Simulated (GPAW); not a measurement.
# Bands by layer and vacuum level of monolayer T-PtSe2

Aim: the bands that angle-resolved photoemission would see on monolayer T-PtSe2, and the vacuum level. Spin–orbit coupling is left out of the bands unless a step names it.

From the literature, measured:
- Band energy, valence band maximum of the first layer, energy below the Fermi level: 1.47 eV (scanning tunnelling spectroscopy; MBE-grown first layer on HOPG; 77 K; Relative to the Fermi level, which depends on substrate and doping; not an intrinsic band energy). “Precise Layer-Dependent Electronic Structure of MBE-Grown PtSe2”, 2021, arxiv:2105.03334.
- Work function, average local work function of 1H domains: 4.82 eV (STM I(z) spectroscopy; 1H domains in patterned 1H/1T monolayer on Pt(111); Local work function from STM I(z) spectra, averaged over small 1H domains in a patterned, Se-deficient 1H/1T film on Pt(111); free-standing 1H unstable.). “Intrinsically patterned two-dimensional materials for selective adsorption of molecules and nanoclusters”, 2020, arxiv:2004.02433.
- Band energy, conduction band minimum above the Fermi level, 1 ML: 0.24 eV (scanning tunnelling spectroscopy; MBE-grown monolayer islands on bilayer graphene; relative to Fermi level, set by substrate work function and charge transfer from graphene; average over islands). “Atomic-layer controlled THz Spintronic emission from Epitaxially grown Two dimensional PtSe2/ferromagnet heterostructures”, 2023, arxiv:2305.06895.

Calculated with GPAW 26.7.0; DFT, PBE, PAW datasets of GPAW, plane waves, scalar-relativistic, in the first sound run; inputs show where later runs differ.

This is a report of a sequence of runs, with most program output left out.

The database entry behind the starting cell has ideal inner coordinates that were not refined, so it need not match the best structure at ambient conditions.

### Step 1. Starting point

The structure is trigonal, space group P-3m1 (No. 164). The conventional cell has a = 3.724 Å, b = 3.724 Å, c = 5.062 Å, α = 90.00°, β = 90.00°, γ = 120.00°. Nearest to Pt lie 6 Se at 2.49 Å. Nearest to Se lie 3 Pt at 2.49 Å. Farther neighbours and most contacts between anions are not listed.

Structure file:

```cif
data_structure
_symmetry_space_group_name_H-M 'P-3m1'
_symmetry_Int_Tables_number 164
_cell_length_a 3.7240
_cell_length_b 3.7240
_cell_length_c 5.0620
_cell_angle_alpha 90.000
_cell_angle_beta 90.000
_cell_angle_gamma 120.000
_cell_volume 60.80
loop_
_atom_site_label
_atom_site_type_symbol
_atom_site_symmetry_multiplicity
_atom_site_Wyckoff_symbol
_atom_site_fract_x
_atom_site_fract_y
_atom_site_fract_z
_atom_site_occupancy
Pt1 Pt 1 a 0.00000 0.00000 0.00000 1
Se1 Se 2 d 0.66667 0.33333 0.75000 1
```

### Step 2. The crystal that the slab is cut from

The crystal itself, as given and without relaxation, is the reference for what the surface changes.

run.py reads:

```python
import json
import numpy as np
from ase import Atoms
from ase.parallel import paropen
from gpaw import GPAW, PW, FermiDirac, Mixer, MixerDif, setup_paths

atoms = Atoms(['Pt', 'Se', 'Se'],
              cell=[[3.724, 0.0, 0.0], [-1.862, 3.225079, 0.0], [0.0, 0.0, 5.062]],
              scaled_positions=[[0.0, 0.0, 0.0], [0.666667, 0.333333, 0.75], [0.333333, 0.666667, 0.25]],
              pbc=(True, True, True))
params = dict(mode=PW(420),
              xc='PBE',
              kpts={'size': (12, 12, 6), 'gamma': True},
              occupations=FermiDirac(0.02),
              nbands=-12,
              maxiter=200,
              txt='gs.txt')
atoms.calc = calc = GPAW(**params)
atoms.get_potential_energy()
ef = calc.get_fermi_level()
nk, ns = len(calc.get_ibz_k_points()), calc.get_number_of_spins()
out = dict(free=atoms.get_potential_energy(force_consistent=True), ef=ef, nel=calc.get_number_of_electrons(), cell=atoms.cell[:], frac=atoms.get_scaled_positions(wrap=False),
           eig=[[calc.get_eigenvalues(k, s) for k in range(nk)] for s in range(ns)], forces=atoms.get_forces(apply_constraint=False))
out['site_potential'] = calc.get_atomic_electrostatic_potentials()
dense = calc.fixed_density(kpts={'size': (12, 12, 8), 'gamma': True}, txt='dos.txt')
out['eig_dense'] = [[dense.get_eigenvalues(k, s) for k in range(len(dense.get_ibz_k_points()))] for s in range(ns)]
dos = dense.dos(shift_fermi_level=False)
e = ef + np.arange(-30, 12, 0.05)
out['e'], out['dos'] = e - ef, dos.raw_dos(e, width=0.1)
with paropen('out.json', 'w') as f:
    json.dump(out, f, default=lambda a: a.tolist())
```

Run with:

```
OMP_NUM_THREADS=1 mpirun -n 4 gpaw python run.py > run.log
```

It took 1.8 min on 4 MPI ranks of Arm Neoverse V1, shared host; 7.1 min of CPU time.

This step gave:

```
free energy            : -14.44 eV
Fermi energy           : 8.433 eV
DOS at the Fermi level : 0.876 states/eV/cell
```

The DOS has structure finer than the step of the table below, so its rows give means over 0.5 eV, whole bins alone (the curve runs from -16.9 to 7.9 eV). Peaks (eV: height): -13.70: 4.42, -6.90: 3.23, -6.20: 4.65, -4.60: 4.86, -3.50: 6.63, -2.00: 3.05, 1.50: 2.96.

The DOS by E, zero at the Fermi level; means over each step:

E (eV), DOS (states/eV/cell) and a bar:
```
    -16.5       0.00 
    -16.0       0.01 
    -15.5       0.35 ##
    -15.0       0.76 #####
    -14.5       1.03 #######
    -14.0       2.77 ##################
    -13.5       2.76 ##################
    -13.0       0.34 ##
    -12.5       0.00 
    -12.0       0.00 
    -11.5       0.00 
    -11.0       0.00 
    -10.5       0.00 
    -10.0       0.00 
     -9.5       0.00 
     -9.0       0.00 
     -8.5       0.00 
     -8.0       0.01 
     -7.5       0.69 #####
     -7.0       2.24 ###############
     -6.5       3.28 ######################
     -6.0       3.94 ##########################
     -5.5       2.19 ###############
     -5.0       2.75 ##################
     -4.5       3.87 ##########################
     -4.0       1.38 #########
     -3.5       4.49 ##############################
     -3.0       2.36 ################
     -2.5       2.52 #################
     -2.0       2.73 ##################
     -1.5       1.96 #############
     -1.0       0.85 ######
     -0.5       0.57 ####
      0.0       0.84 ######
      0.5       1.47 ##########
      1.0       2.13 ##############
      1.5       2.64 ##################
      2.0       1.07 #######
      2.5       0.02 
      3.0       0.00 
      3.5       0.01 
      4.0       0.43 ###
      4.5       1.56 ##########
      5.0       1.56 ##########
      5.5       1.36 #########
      6.0       1.47 ##########
      6.5       1.09 #######
      7.0       1.45 ##########
      7.5       2.04 ##############
```

### Step 3. Relaxation

System of this step: PtSe2. The cell holds 3 atoms: 2 Se and 1 Pt. Its edges and angles: a = 3.724 Å, b = 3.724 Å, c = 17.531 Å, α = 90.0°, β = 90.0°, γ = 120.0°. It derives from PtSe2. How the cell was made: sheets cut from a layered crystal; 1 sheet. Regions: L1, 1 atom (1 Se); L2, 1 atom (1 Pt); L3, 1 atom (1 Se). Vacuum lies along c.

Levels and vacuum steps follow bond lengths, so the atoms are relaxed first.

run.py reads:

```python
import json
import numpy as np
from ase import Atoms
from ase.parallel import paropen
from gpaw import GPAW, PW, FermiDirac, Mixer, MixerDif, setup_paths
from ase.constraints import FixAtoms
from ase.optimize import BFGS

atoms = Atoms(['Se', 'Pt', 'Se'],
              cell=[[3.724, 0.0, 0.0], [-1.862, 3.225079, 0.0], [0.0, 0.0, 17.531]],
              scaled_positions=[[0.333333, 0.666667, 0.572186], [0.0, 0.0, 0.5], [0.666667, 0.333333, 0.427814]],
              pbc=(True, True, True))
params = dict(mode=PW(420),
              xc='PBE',
              kpts={'size': (6, 6, 1), 'gamma': True},
              occupations=FermiDirac(0.02),
              nbands=-8,
              maxiter=200,
              txt='gs.txt',
              mixer=Mixer(0.05, 8, 80))
atoms.calc = calc = GPAW(**params)
opt = BFGS(atoms, trajectory='relax.traj', logfile='relax.log')
done = opt.run(fmax=0.03, steps=45)
atoms.get_potential_energy()
ef = calc.get_fermi_level()
nk, ns = len(calc.get_ibz_k_points()), calc.get_number_of_spins()
out = dict(free=atoms.get_potential_energy(force_consistent=True), ef=ef, nel=calc.get_number_of_electrons(), cell=atoms.cell[:], frac=atoms.get_scaled_positions(wrap=False),
           eig=[[calc.get_eigenvalues(k, s) for k in range(nk)] for s in range(ns)], forces=atoms.get_forces(apply_constraint=False), done=bool(done))
out['v'] = calc.get_electrostatic_potential().mean(axis=(0, 1))
with paropen('out.json', 'w') as f:
    json.dump(out, f, default=lambda a: a.tolist())
```

Elapsed: 32 s, on 4 MPI ranks; 2.1 min of CPU time.

Step by step:

```
step  energy less that of the first step (eV)  largest force (eV/Å)
   1                                   0.0000                0.6731
   2                                  -0.0118                0.5602
   3                                  -0.0376                0.0082
```

The atoms that moved most (Å):

```
atom     dx     dy      dz  length
 Se1  0.000  0.000   0.057   0.057
 Se3  0.000  0.000  -0.057   0.057
```

The relaxed structure:

```xyz
3
Lattice="3.7240 0.0000 0.0000 -1.8620 3.2251 0.0000 0.0000 0.0000 17.5310" Properties=species:S:1:pos:R:3
Se    0.0000    2.1501   10.0883
Pt    0.0000    0.0000    8.7655
Se    1.8620    1.0750    7.4427
```

Numbers from this step:

- free energy: -14.54 eV
- Fermi energy: -1.513 eV
- gap on the k-mesh: 1.607 eV
- ionisation potential, upper face: 5.687 eV
- upper vacuum level less the lowest empty level (Kohn–Sham affinity): 4.080 eV
- ionisation potential, lower face: 5.687 eV

The relaxation ends 13 meV an atom lower, with a reported largest force of 0.0082 eV/Å.

[end of part 1 of 3]

[Logs are printed without paths, hosts, clocks, repeated set-up lines and the standing remarks that a program may print on its own settings, such as how far it seeks lower states.]

[Hosts, paths, dates, database ids (printed as entryN), source tags and the programs' standing remarks are cut or masked in the printed files.]

[Maps of the electrostatic potential energy from the unnamed code leave out the sawtooth potential of an applied field or a dipole correction, so their vacuum need not be flat; work functions include it.]
